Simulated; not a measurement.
## Sn_Ba (+1) in a 64-atom cell of BaSnF6 (R-3)

Wanted: the geometry of Sn_Ba at charge +1 in BaSnF6 (R-3), and the states that it brings. We take a cell of 64 host atoms with 1 Ba taken out and 1 Sn put in.

Calculated with an electronic-structure code; plane-wave PAW DFT, PBEsol; relaxation and single points of a defect supercell at fixed charge in a uniform background.

## 1. The structure

The cell holds 64 atoms: 7 Ba, 9 Sn and 48 F. Its edges and angles: a = 9.874 Å, b = 9.874 Å, c = 9.874 Å, α = 97.5°, β = 97.5°, γ = 97.5°. It derives from BaSnF6 (space group R-3). Nearest the centre at fractional (0.500, 0.500, 0.500): Sn57 at 0.00 Å, F28 at 2.79 Å, F21 at 2.79 Å, F15 at 2.79 Å, F48 at 2.79 Å, F51 at 2.79 Å, F38 at 2.79 Å, F59 at 2.90 Å. The cell carries charge +1.

Coordinates:

```xyz
64
Lattice="7.4210 4.2845 4.9054 -7.4210 4.2845 4.9054 0.0000 -8.5691 4.9054" Properties=species:S:1:pos:R:3 pbc="T T T"
Ba    0.0000    0.0000    0.0000
Sn    0.0000    0.0000    3.6791
F     0.3280   -1.5173    2.4463
F     1.1500    1.0427    2.4463
F     1.4780   -0.4746    4.9118
F    -1.1500   -1.0427    4.9118
F    -0.3280    1.5173    4.9118
F    -1.4780    0.4746    2.4463
Ba    0.0000   -4.2845    2.4527
Sn    0.0000   -4.2845    6.1318
F     0.3280   -5.8018    4.8990
F     1.1500   -3.2418    4.8990
F     1.4780   -4.7591    7.3646
F    -1.1500   -5.3272    7.3646
F    -0.3280   -2.7673    7.3646
F    -1.4780   -3.8100    4.8990
Ba   -3.7105    2.1423    2.4527
Sn   -3.7105    2.1423    6.1318
F    -3.3825    0.6250    4.8990
F    -2.5605    3.1850    4.8990
F    -2.2325    1.6677    7.3646
F    -4.8605    1.0996    7.3646
F    -4.0385    3.6596    7.3646
F    -5.1885    2.6168    4.8990
Ba   -3.7105   -2.1423    4.9054
Sn   -3.7105   -2.1423    8.5845
F    -3.3825   -3.6596    7.3518
F    -2.5605   -1.0996    7.3518
F    -2.2325   -2.6168    9.8173
F    -4.8605   -3.1850    9.8173
F    -4.0385   -0.6250    9.8173
F    -5.1885   -1.6677    7.3518
Ba    3.7105    2.1423    2.4527
Sn    3.7105    2.1423    6.1318
F     4.0385    0.6250    4.8990
F     4.8605    3.1850    4.8990
F     5.1885    1.6677    7.3646
F     2.5605    1.0996    7.3646
F     3.3825    3.6596    7.3646
F     2.2325    2.6168    4.8990
Ba    3.7105   -2.1423    4.9054
Sn    3.7105   -2.1423    8.5845
F     4.0385   -3.6596    7.3518
F     4.8605   -1.0996    7.3518
F     5.1885   -2.6168    9.8173
F     2.5605   -3.1850    9.8173
F     3.3825   -0.6250    9.8173
F     2.2325   -1.6677    7.3518
Ba    0.0000    4.2845    4.9054
Sn    0.0000    4.2845    8.5845
F     0.3280    2.7673    7.3518
F     1.1500    5.3272    7.3518
F     1.4780    3.8100    9.8173
F    -1.1500    3.2418    9.8173
F    -0.3280    5.8018    9.8173
F    -1.4780    4.7591    7.3518
Sn    0.0000    0.0000    7.3582
Sn    0.0000    0.0000   11.0372
F     0.3280   -1.5173    9.8045
F     1.1500    1.0427    9.8045
F     1.4780   -0.4746   12.2700
F    -1.1500   -1.0427   12.2700
F    -0.3280    1.5173   12.2700
F    -1.4780    0.4746    9.8045
```

The host's dielectric constants go in as inputs: (2.44, 2.44, 2.55) for the electrons alone, (10.54, 10.54, 10.08) with the ions, from a response run on this crystal (DFPT, PBEsol) at that run's own cell.

The cell's shortest repeat is 9.9 Å.

The total moment is held at 1 μB.

## 2. Geometry, PBEsol

Random displacements of about 0.05 Å break the site symmetry at the start, so that the relaxation can reach a distorted minimum if there is one. Forces are taken at one point at (¼, ¼, ¼). The cell holds 1 electron fewer than the neutral one, with a uniform background that keeps it neutral on the whole. The electron count is odd, so at least one spin is unpaired; this run locks the moment at 1 μB.

File qp1_M1.relax/input.yaml:

```yaml
crystal:
  lattice:
    - [3.71051528, 2.14226698, 2.45272063]
    - [-3.71051528, 2.14226698, 2.45272063]
    - [0.0, -4.28453401, 2.45272058]
  atoms:
    - { symbol: Ba, position: [0.0, 0.0, 0.0] }
    - { symbol: Sn, position: [0.5, 0.5, 0.5] }
    - { symbol: F, position: [0.25862019, 0.17021854, 0.56854978] }
    - { symbol: F, position: [0.56854978, 0.25862019, 0.17021854] }
    - { symbol: F, position: [0.82978146, 0.43145022, 0.74137981] }
    - { symbol: F, position: [0.43145022, 0.74137981, 0.82978146] }
    - { symbol: F, position: [0.74137981, 0.82978146, 0.43145022] }
    - { symbol: F, position: [0.17021854, 0.56854978, 0.25862019] }
  supercell: [2, 2, 2]
  defects: [{ substitution: { at: 56, symbol: Sn } }]
total_charge: 1
basis:
  ecutwfc: 420
  xc_grid: 2
hamiltonian:
  xc: pbesol
kpoints:
  mp_grid: { grid: [1, 1, 1], shift: [0.25, 0.25, 0.25] }
magnetization:
  spin_polarized: true
  initial_magnetization: 1
  spin_locking: { lock_magnetization: hard }
scf:
  occupations: { method: fixed }
  max_iter: 60
output:
  forces: true
  charged_corrections:
    epsilon: [2.44, 2.44, 2.55]
    static_epsilon: [10.54, 10.54, 10.08]
relax:
  f_tol: 0.02
  max_steps: 80
  random_displacement: { amplitude: 0.05, seed: 9210 }
checkpoint:
  write: "../qp1_M1.relax.run"
  compress: false
  write_wavefunctions: true
  write_every: 100000
```

Started as:

```
> dft run input.yaml --threads 4 --pin off --max-ram 7536MiB --backend cpu --events-out ev --progress --plain --runs-dir out
```

Numbers of over 12 decimals in the logs are rounded to 6 here.

Output:

```text
[... repeated set-up lines and file paths are left out, and long positions are rounded to six places ...]
Engine: dft, aarch64-unknown-linux-gnu
Pseudopotentials: kind: paw
Pseudopotential: Ba, paw, valence charge 10, recommended cutoff 420 eV (normal), Ba.paw
Pseudopotential: Sn, paw, valence charge 14, recommended cutoff 420 eV (normal), Sn.paw
Pseudopotential: F, paw, valence charge 7, recommended cutoff 420 eV (normal), F.paw
Functional definition: PBEsol
  exchange = pbesol_x
  correlation = pbesol_c
Crystal: 64 atoms, lattice volume = 935.830 Å³
Basis set: ecut = 420 eV, 18341 PW (Γ), exchange–correlation on 144×144×144 points (8 copies of the dense FFT grid, shifted against one another)
Bands: 330, of which v1, the nominal top of the filled ones, is band 266 counted from 1 (265 counted from 0)
Symmetry: 1 space group operations
k-points: 1
Non-local potential: Ba, projectors of the file, l = 0: 3, l = 1: 2, l = 2: 2, l = 3: 2
Non-local potential: Sn, projectors of the file, l = 0: 2, l = 1: 2, l = 2: 2, l = 3: 2
Non-local potential: F, projectors of the file, l = 0: 2, l = 1: 2, l = 2: 1
PAW form: soft (Blöchl's): semilocal exchange-correlation on the pseudo side does not see the compensation charge
PAW frozen core: Ba, regenerated for the run's functional, and the local potential with it (the file was generated under x = pbe(κ = 0.804, μ = 0.219515), c = pbe(β = 0.066725))
PAW frozen core: Sn, regenerated for the run's functional, and the local potential with it (the file was generated under x = pbe(κ = 0.804, μ = 0.219515), c = pbe(β = 0.066725))
PAW frozen core: F, regenerated for the run's functional, and the local potential with it (the file was generated under x = pbe(κ = 0.804, μ = 0.219515), c = pbe(β = 0.066725))
PAW one-centre angular grid: Ba, 194 points (default); XC on 64 Gauss nodes
PAW one-centre angular grid: Sn, 590 points (default); XC on 64 Gauss nodes
PAW one-centre angular grid: F, 110 points (default); XC on 64 Gauss nodes
Initial density: superposition of atomic densities (chi_scale 0.1, normalization cell, long waves kept (reshape's long-wave potential 0.10 eV rms))
Starting moments: Σ|m| = 1 μB on 64 of 64 sites
Initial wavefunctions: pseudopotential atomic-orbital guess
Functional: x = pbesol(κ = 0.804, μ = 0.123457), c = pbesol(β = 0.046)
SCF iter   1: F=—  HF=-133102.773580 eV  |F-HF|=—  |Δ(HF+E_count)|=         —  Δρ=5.46e-2 (↑5.20e-2 ↓5.46e-2)  dr2=9.62e1  dr2_m=3.49e-1  M=1.000 μB ∫|m|=1.084 μB  β_m=0.30  ethr=3.10e-3  ⟨swp⟩=6.0  Hψ=2488  notcnv=0  defer=116
preconditioner: auto → Resta (q_TF=auto, 2.482 Å⁻¹)  ε∞=3.7  [insulator: Δε(μ)=0.176 eV  Ē_g=16.927 eV  n_scr=230 (ndim 8)  ℏωp=27.6 eV  f_vac=0.000  ε∞_Penn≈3.7]
spin=Collinear: Resta preconditioning applied to the charge; magnetization (m = ρ↑ − ρ↓) channel mixes plain (no charge-response kernel on spin).
SCF iter   2: F=—  HF=-133080.942266 eV  |F-HF|=—  |Δ(HF+E_count)|=    2.18e1  Δρ=2.69e-2 (↑2.53e-2 ↓2.69e-2)  dr2=3.03e1  dr2_m=1.15e-1  M=1.000 μB ∫|m|=1.096 μB  β_m=0.42  ethr=3.10e-3  ⟨swp⟩=4.0  Hψ=1235  notcnv=0  defer=119
SCF iter   3: F=—  HF=-133071.348773 eV  |F-HF|=—  |Δ(HF+E_count)|=    9.59e0  Δρ=2.48e-2 (↑1.15e-2 ↓2.48e-2)  dr2=1.37e1  dr2_m=7.87e-1  M=1.000 μB ∫|m|=1.117 μB  β_m=0.45  ethr=3.10e-3  ⟨swp⟩=4.0  Hψ=1109  notcnv=0  defer=122
SCF iter   4: F=—  HF=-133068.926057 eV  |F-HF|=—  |Δ(HF+E_count)|=    2.42e0  Δρ=1.66e-2 (↑6.94e-3 ↓1.66e-2)  dr2=5.09e0  dr2_m=3.90e-1  M=1.000 μB ∫|m|=1.120 μB  β_m=0.45  ethr=2.58e-3  ⟨swp⟩=2.5  Hψ=1236  notcnv=0  defer=123
SCF iter   5: F=—  HF=-133068.024640 eV  |F-HF|=—  |Δ(HF+E_count)|=   9.01e-1  Δρ=1.18e-2 (↑4.79e-3 ↓1.18e-2)  dr2=2.12e0  dr2_m=1.83e-1  M=1.000 μB ∫|m|=1.127 μB  β_m=0.41  ethr=9.59e-4  ⟨swp⟩=3.0  Hψ=1070  notcnv=0  defer=124
SCF iter   6: F=—  HF=-133067.714947 eV  |F-HF|=—  |Δ(HF+E_count)|=   3.10e-1  Δρ=1.38e-2 (↑2.39e-3 ↓1.38e-2)  dr2=2.24e0  dr2_m=3.99e-1  M=1.000 μB ∫|m|=1.131 μB  β_m=0.59  ethr=3.99e-4  ⟨swp⟩=2.0  Hψ=731  notcnv=0  defer=122
SCF iter   7: F=—  HF=-133067.733774 eV  |F-HF|=—  |Δ(HF+E_count)|=   1.88e-2  Δρ=9.88e-3 (↑2.82e-3 ↓9.88e-3)  dr2=1.30e0  dr2_m=1.61e-1  M=1.000 μB ∫|m|=1.118 μB  β_m=0.51  ethr=3.99e-4  ⟨swp⟩=3.0  Hψ=916  notcnv=0  defer=125
SCF iter   8: F=—  HF=-133067.674599 eV  |F-HF|=—  |Δ(HF+E_count)|=   5.92e-2  Δρ=5.94e-3 (↑1.10e-3 ↓5.94e-3)  dr2=4.14e-1  dr2_m=7.29e-2  M=1.000 μB ∫|m|=1.126 μB  β_m=0.56  ethr=2.45e-4  ⟨swp⟩=3.0  Hψ=547  notcnv=0  defer=125
SCF iter   9: F=—  HF=-133067.652815 eV  |F-HF|=—  |Δ(HF+E_count)|=   2.18e-2  Δρ=4.85e-3 (↑1.07e-3 ↓4.85e-3)  dr2=2.85e-1  dr2_m=4.49e-2  M=1.000 μB ∫|m|=1.116 μB  β_m=0.52  ethr=7.80e-5  ⟨swp⟩=3.5  Hψ=852  notcnv=0  defer=124
SCF iter  10: F=—  HF=-133067.646425 eV  |F-HF|=—  |Δ(HF+E_count)|=   6.39e-3  Δρ=5.44e-3 (↑5.66e-4 ↓5.44e-3)  dr2=3.27e-1  dr2_m=6.10e-2  M=1.000 μB ∫|m|=1.107 μB  β_m=0.47  ethr=5.37e-5  ⟨swp⟩=3.0  Hψ=742  notcnv=0  defer=125
SCF iter  11: F=—  HF=-133067.633879 eV  |F-HF|=—  |Δ(HF+E_count)|=   1.25e-2  Δρ=2.31e-3 (↑2.93e-4 ↓2.31e-3)  dr2=6.04e-2  dr2_m=1.21e-2  M=1.000 μB ∫|m|=1.109 μB  β_m=0.52  ethr=5.37e-5  ⟨swp⟩=2.5  Hψ=633  notcnv=0  defer=123
SCF iter  12: F=—  HF=-133067.631113 eV  |F-HF|=—  |Δ(HF+E_count)|=   2.77e-3  Δρ=2.20e-3 (↑2.85e-4 ↓2.20e-3)  dr2=5.30e-2  dr2_m=1.03e-2  M=1.000 μB ∫|m|=1.101 μB  β_m=0.44  ethr=1.14e-5  ⟨swp⟩=3.0  Hψ=555  notcnv=0  defer=125
SCF iter  13: F=—  HF=-133067.629371 eV  |F-HF|=—  |Δ(HF+E_count)|=   1.74e-3  Δρ=2.51e-3 (↑1.72e-4 ↓2.51e-3)  dr2=7.10e-2  dr2_m=1.36e-2  M=1.000 μB ∫|m|=1.101 μB  β_m=0.45  ethr=9.98e-6  ⟨swp⟩=3.0  Hψ=551  notcnv=0  defer=125
SCF iter  14: F=—  HF=-133067.626515 eV  |F-HF|=—  |Δ(HF+E_count)|=   2.86e-3  Δρ=2.85e-4 (↑1.50e-4 ↓2.85e-4)  dr2=9.54e-4  dr2_m=2.11e-4  M=1.000 μB ∫|m|=1.100 μB  β_m=0.48  ethr=9.98e-6  ⟨swp⟩=3.0  Hψ=550  notcnv=0  defer=125
SCF iter  15: F=—  HF=-133067.626839 eV  |F-HF|=—  |Δ(HF+E_count)|=   3.24e-4  Δρ=2.75e-4 (↑7.18e-5 ↓2.75e-4)  dr2=8.62e-4  dr2_m=1.74e-4  M=1.000 μB ∫|m|=1.100 μB  β_m=0.61  ethr=1.80e-7  ⟨swp⟩=2.0  Hψ=1083  notcnv=0  defer=125
SCF iter  16: F=—  HF=-133067.626952 eV  |F-HF|=—  |Δ(HF+E_count)|=   1.13e-4  Δρ=4.34e-4 (↑5.69e-5 ↓4.34e-4)  dr2=2.42e-3  dr2_m=3.58e-4  M=1.000 μB ∫|m|=1.101 μB  β_m=0.43  ethr=1.62e-7  ⟨swp⟩=2.0  Hψ=814  notcnv=0  defer=125  recentre
SCF iter  17: F=—  HF=-133067.626806 eV  |F-HF|=—  |Δ(HF+E_count)|=   1.46e-4  Δρ=1.38e-4 (↑2.48e-5 ↓1.38e-4)  dr2=2.00e-4  dr2_m=4.10e-5  M=1.000 μB ∫|m|=1.101 μB  β_m=0.42  ethr=1.62e-7  ⟨swp⟩=2.0  Hψ=809  notcnv=0  defer=125
[...]
relax step  10: F+E_penalty+E_count = -133069.72650214 eV  Δ(F+E_penalty+E_count) = -7.904e-3 eV  max|allowed force component| = 2.751e-1 eV/Å  Δτ_max = 0.2000 Å  (8 SCF iters, dr2 threshold 2.74e-6 eV, accepted)
relax step  11: F+E_penalty+E_count = -133069.74346613 eV  Δ(F+E_penalty+E_count) = -1.696e-2 eV  max|allowed force component| = 1.125e-1 eV/Å  Δτ_max = 0.0467 Å  (5 SCF iters, dr2 threshold 2.13e-5 eV, accepted)
relax step  12: F+E_penalty+E_count = -133069.75014006 eV  Δ(F+E_penalty+E_count) = -6.674e-3 eV  max|allowed force component| = 7.749e-2 eV/Å  Δτ_max = 0.1872 Å  (8 SCF iters, dr2 threshold 2.12e-6 eV, accepted)
relax step  13: F+E_penalty+E_count = -133069.52602505 eV  Δ(F+E_penalty+E_count) = +2.241e-1 eV  max|allowed force component| = 6.016e-1 eV/Å  Δτ_max = 0.1343 Å  (8 SCF iters, dr2 threshold 1.00e-6 eV, rejected (line search))
relax step  14: F+E_penalty+E_count = -133069.75903652 eV  Δ(F+E_penalty+E_count) = -8.896e-3 eV  max|allowed force component| = 2.860e-2 eV/Å  Δτ_max = 0.0672 Å  (10 SCF iters, accepted)
relax step  15: F+E_penalty+E_count = -133069.76129187 eV  Δ(F+E_penalty+E_count) = -2.255e-3 eV  max|allowed force component| = 6.562e-2 eV/Å  Δτ_max = 0.0976 Å  (9 SCF iters, accepted)
relax step  16: F+E_penalty+E_count = -133069.76158129 eV  Δ(F+E_penalty+E_count) = -2.894e-4 eV  max|allowed force component| = 4.302e-2 eV/Å  Δτ_max = 0.0338 Å  (7 SCF iters, dr2 threshold 5.86e-7 eV, accepted)
relax step  17: F+E_penalty+E_count = -133069.76417303 eV  Δ(F+E_penalty+E_count) = -2.592e-3 eV  max|allowed force component| = 1.367e-2 eV/Å  Δτ_max = 0.0410 Å  (7 SCF iters, dr2 threshold 7.95e-7 eV, accepted)
relax step  18: F+E_penalty+E_count = -133069.76417313 eV  Δ(F+E_penalty+E_count) = -9.593e-8 eV  max|allowed force component| = 1.367e-2 eV/Å  Δτ_max = 0.0000 Å  (3 SCF iters, accepted)
relax step  19: F+E_penalty+E_count = -133069.76453291 eV  Δ(F+E_penalty+E_count) = -3.598e-4 eV  max|allowed force component| = 2.221e-2 eV/Å  Δτ_max = 0.0463 Å  (8 SCF iters, accepted)
relax step  20: F+E_penalty+E_count = -133069.76480233 eV  Δ(F+E_penalty+E_count) = -2.694e-4 eV  max|allowed force component| = 8.908e-3 eV/Å  Δτ_max = 0.0149 Å  (6 SCF iters, dr2 threshold 4.93e-7 eV, accepted)
iter 1 solved again at ethr=1.78e-11 eV; its pass at ethr=3.10e-3 eV (dr2=9.47e-8 eV) is discarded
SCF iter   1: F=—  HF=-133069.764802 eV  |F-HF|=—  |Δ(HF+E_count)|=         —  Δρ=1.90e-6 (↑1.75e-6 ↓1.90e-6)  dr2=9.47e-8  dr2_m=9.97e-10  M=1.000 μB ∫|m|=1.103 μB  β_m=0.30  ethr=1.78e-11  ⟨swp⟩=1.0  Hψ=1628  notcnv=0  defer=112
SCF iter   2: F=-133069.764802 eV  HF=-133069.764802 eV  |F-HF|=1.25e-8  |Δ(HF+E_count)|=   2.21e-9  Δρ=8.91e-7 (↑8.63e-7 ↓8.91e-7)  dr2=3.09e-8  dr2_m=4.66e-10  M=1.000 μB ∫|m|=1.103 μB  ethr=1.78e-11  ⟨swp⟩=3.0  Hψ=1692  notcnv=0
SCF 21 converged in 2 iterations: F = -133069.764802 eV  dr2 = 3.09e-8
relax step  21: F+E_penalty+E_count = -133069.76480237 eV  Δ(F+E_penalty+E_count) = -3.635e-8 eV  max|allowed force component| = 8.913e-3 eV/Å  Δτ_max = 0.0000 Å  (2 SCF iters, accepted)
NSCF: frozen V_eff on 1 k-points
the band table was solved once a step of the walk had ended and its energy, with any forces and stress, was formed, with the checks that follow a solve (2901 applications of the Hamiltonian). They found nothing against the state; [...]
SCF converged after 2 iterations
Magnetization: 1.0000 μB (266.0000 up, 265.0000 down)
Absolute magnetization: 1.0501 μB (∫|ρ↑−ρ↓|, with the PAW one-centre terms)
Spin contamination: 0.0013 ħ² per cell (⟨S²⟩ above its minimum at these occupations)
Per-site moments (μB) at R_I (Å): [(2.8311336255127394e-5, 1.112947), (0.000110551, 0.805116), (9.421563276101803e-5, 0.814629), [... 61 left out ...]
Free energy (F): -133069.764802 eV
Harris-Foulkes:  -133069.764802 eV  (|F-HF|=1.25e-8)
Internal energy: -133069.764802 eV  (E = F + TS)
E sigma→0 (E₀):  -133069.764802 eV
Fermi energy:    4.471333 (↑ 4.471333, ↓ 3.349149) eV
--- Per-component energies (eV) ---
  E_band       = -2981.915542
  E_kinetic    = 12755.511889
  E_local      = -41400.771718  (includes V_loc(G=0)·N_el)
  E_nonlocal   = 3699.366006
  E_hartree    = 17689.368963
  E_xc         = -8311.595819
  E_vxc        = -6639.829188  (∫ρ·V_xc dr)
  E_paw        = -81970.055454  (= ΣΔE_a)
  E_vpaw       = -6775.029397  (= ΣTr[D̂ρ^β])
  E_aug_tail   = 0.097012  (compensation charges beyond the density's cutoff)
  E_ewald      = -35537.346518
  E_core_change = 5.660836  (= ΣΔE_core)
  E_smearing   = -0.000000  (= −TS)
  E_closure    = -0.000000  (closes the sum)
  E_deformation_potential = 14.116188  (in the stress; not in F)
  Σ components = -133069.764802   (vs F -133069.764802, Δ=0.00e0)
--- Forces (eV/Å), atoms counted from 1 ---
  atom   1  Ba    -0.00109385    -0.00204120    -0.00553361
  atom   2  Sn    -0.00140785    -0.00580816    -0.00677507
  [... 12 atoms left out ...]
  atom  15  F     -0.00011404    -0.00256275    -0.00172468
  [... 5 atoms left out ...]
  atom  21  F     -0.00480943     0.00176016    -0.00469656
  [... 6 atoms left out ...]
  atom  28  F     -0.00036401     0.00049159    -0.00055674
  [... 9 atoms left out ...]
  atom  38  F      0.00118089     0.00126273    -0.00305160
  [... 9 atoms left out ...]
  atom  48  F      0.00114616    -0.00055792    -0.00388347
  [... 2 atoms left out ...]
  atom  51  F     -0.00025215     0.00456848     0.00197142
  [... 5 atoms left out ...]
  atom  57  Sn    -0.00041105    -0.00605055     0.00391969
  [... 1 atom left out ...]
  atom  59  F     -0.00168756     0.00152563     0.00200197
  atom  60  F      0.00337544     0.00134962     0.00704358
  [... 3 atoms left out ...]
  atom  64  F     -0.00179521     0.00152592    -0.00388447
  max |Σ_I F_I| component: 9.49e-5 eV/Å
--- Charged-cell corrections in eV (Makov–Payne, q = +1.000 e, ε = [10.540, 10.540, 10.080]) ---
  F (periodic)     = -133069.764802  (uncorrected; the corrections below are reported, never added to it)
  E_corr1          = +0.201651  (monopole, q²α_M/2ε̄L, of the cell on which ε is isotropic)
  F Makov-Payne    = -133069.563151  (F + E_corr1; no measured alignment; for a localised charge, not one spread in a band: unchecked)
  no potential alignment in this run, which stands beside a crystal: run the host's input off dft write-host-input, and read the two finished runs by dft place-levels (neither reads a slab, a wire or a sheet, whose cell leaves a vacuum)
--- Band table (eV) ---
  k-point 0 ↑: bands = ["-19.7582", "-19.6489", "-19.6334", "-19.6164", [... 322 left out ...] "14.8818", "14.9871", "15.0423", "15.1220"]
  k-point 0 ↓: bands = ["-19.7582", "-19.6486", "-19.6333", "-19.6160", [... 322 left out ...] "14.8998", "14.9935", "15.0473", "15.1265"]
--- Relaxed structure (21 steps of the walk, 20 accepted, 0 SCFs on fresh bases) ---
  F+E_penalty+E_count = -133069.76480237 eV   max|allowed force component| = 8.913e-3 eV/Å
  atoms:
    - { symbol: Ba, position: [0.002831, 0.002739, -0.004831] }
    - { symbol: Sn, position: [0.250806, 0.244895, 0.264485] }
    [... 12 atoms left out ...]
    - { symbol: F, position: [0.364806, 0.415396, 0.721249] }
    [... 5 atoms left out ...]
    - { symbol: F, position: [0.427210, 0.685119, 0.374676] }
    [... 6 atoms left out ...]
    - { symbol: F, position: [0.282160, 0.633775, 0.585329] }
    [... 9 atoms left out ...]
    - { symbol: F, position: [0.671425, 0.372352, 0.401640] }
    [... 9 atoms left out ...]
    - { symbol: F, position: [0.583409, 0.281545, 0.631949] }
    [... 2 atoms left out ...]
    - { symbol: F, position: [0.633568, 0.582590, 0.277407] }
    [... 5 atoms left out ...]
    - { symbol: Sn, position: [0.533437, 0.518717, 0.435210] }
    [... 1 atom left out ...]
    - { symbol: F, position: [0.624944, 0.584828, 0.786346] }
    - { symbol: F, position: [0.727476, 0.619886, 0.555430] }
    [... 3 atoms left out ...]
    - { symbol: F, position: [0.572988, 0.797724, 0.637037] }
```

Run time: 11 min. Hardware: 4 threads of Arm Neoverse V1, shared host; peak memory 3.4 GiB.

Step by step:

| step | energy less that of the first step (eV) | largest force component (eV/Å) |
| --- | --- | --- |
| 1 | 0.0000 | 1.6322 |
| 2 | -0.9837 | 0.8934 |
| 3 | -1.3202 | 0.7303 |
| 4 | -1.5558 | 0.4961 |
| 5 | -1.7989 | 0.3059 |
| 6 | -1.9662 | 0.3779 |
| 7 | -2.0272 | 0.1913 |
| 8 | -2.0777 | 0.1860 |
| 9 | -2.0918 | 0.0987 |
| 10 | -2.0997 | 0.2751 |
| 11 | -2.1167 | 0.1125 |
| 12 | -2.1233 | 0.0775 |
| 13 | -1.8992 | 0.6016 |
| 14 | -2.1322 | 0.0286 |
| 15 | -2.1345 | 0.0656 |
| 16 | -2.1348 | 0.0430 |
| 17 | -2.1374 | 0.0137 |
| 18 | -2.1374 | 0.0137 |
| 19 | -2.1377 | 0.0222 |
| 20 | -2.1380 | 0.0089 |
| 21 | -2.1380 | 0.0089 |

Relaxation step 13 was tried and not accepted.

The atoms that moved most (Å, from the sites as typed, ahead of the random displacement, the mean shift of all atoms taken out):

| atom | dx | dy | dz | length |
| --- | --- | --- | --- | --- |
| Sn57 | 0.107 | 0.774 | -0.062 | 0.784 |
| F60 | -0.353 | -0.034 | -0.470 | 0.589 |
| F38 | -0.343 | -0.073 | -0.274 | 0.445 |
| F7 | 0.157 | -0.203 | 0.319 | 0.409 |
| F21 | 0.317 | -0.117 | -0.070 | 0.345 |
| F61 | 0.025 | 0.109 | -0.241 | 0.265 |
| F37 | -0.228 | -0.101 | 0.076 | 0.261 |
| F23 | 0.219 | -0.090 | 0.051 | 0.242 |

The largest force component ends at 0.0089 eV/Å, within the tolerance of 0.02 eV/Å. The energy fell by 2.14 eV, counted from the randomly displaced start.

Neighbours of Sn57 at the end:

| atom | distance (Å) |
| --- | --- |
| F51 | 2.073 |
| F38 | 2.135 |
| F7 | 2.153 |
| F60 | 2.164 |
| F21 | 2.167 |
| F64 | 3.132 |
| F5 | 3.158 |
| F48 | 3.276 |
| F6 | 3.298 |
| F28 | 3.300 |

(Part 1 of 2 ends here.)

[Logs are printed without paths, hosts, clocks, repeated set-up lines and the standing remarks that a program may print on its own settings, such as how far it seeks lower states.]

[Hosts, paths, dates, database ids (printed as entryN), source tags and the programs' standing remarks are cut or masked in the printed files.]

[A defect's name tells the site on which it was built; relaxed atoms can leave that site.]

[For some hosts the program warned that the k-mesh of the response run may be too coarse for force constants and the static dielectric constant; such warnings are not shown here.]
